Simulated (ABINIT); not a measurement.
An input for ABINIT 10.8.3 (CsI (Pm-3m)):

```
acell 3*1.0 Angstrom
rprim 
  4.566700000000 0.000000000000 0.000000000000
  0.000000000000 4.566700000000 0.000000000000
  0.000000000000 0.000000000000 4.566700000000
ntypat 2
znucl 55 53
natom 2
typat 1 2
xred 
  0.000000000000 0.000000000000 0.000000000000
  0.500000000000 0.500000000000 0.500000000000
pp_dirpath "pseudos"
pseudos "Cs.upf, I.upf"
ecut 31
ngkpt 2 2 2
nshiftk 1
shiftk 0 0 0
kptopt 1
chksymbreak 0
iscf -2
irdden 1
istwfk *1
nband 77
nbdbuf 6
tolwfr 1e-09
nstep 60
prtvol 0
indata_prefix "in"
outdata_prefix "out"
tmpdata_prefix "tmp"
```

```sh
OMP_NUM_THREADS=1 mpirun -n 4 abinit run.abi > log
```

Estimate wall time and host memory on 4 MPI ranks of Arm Neoverse N1, shared host.

It took 25 s; on shared hardware allow 13 s to 51 s. Peak host memory was 0.3 GiB.

[Paths, hosts, dates, memory and timing lines, banners, echoed tables and standing remarks are left out of the program output.]

[Logs are printed without paths, hosts, clocks, repeated set-up lines and the standing remarks that a program may print on its own settings, such as how far it seeks lower states.]

[Runs of the session that timed out or met a known fault of the program may be left out.]

[Hosts, paths, dates, database ids (printed as entryN), source tags and the programs' standing remarks are cut or masked in the printed files.]

[G0W0 gaps are taken among the corrected bands and points alone; a level outside them can change the order at an edge.]

[Where the unnamed code stands beside ABINIT at settings called matched, ABINIT's density can come from a denser mesh and the files from another edition; pairs whose starting gaps differed by over 0.03 eV were left out, so agreement reads better than it is.]
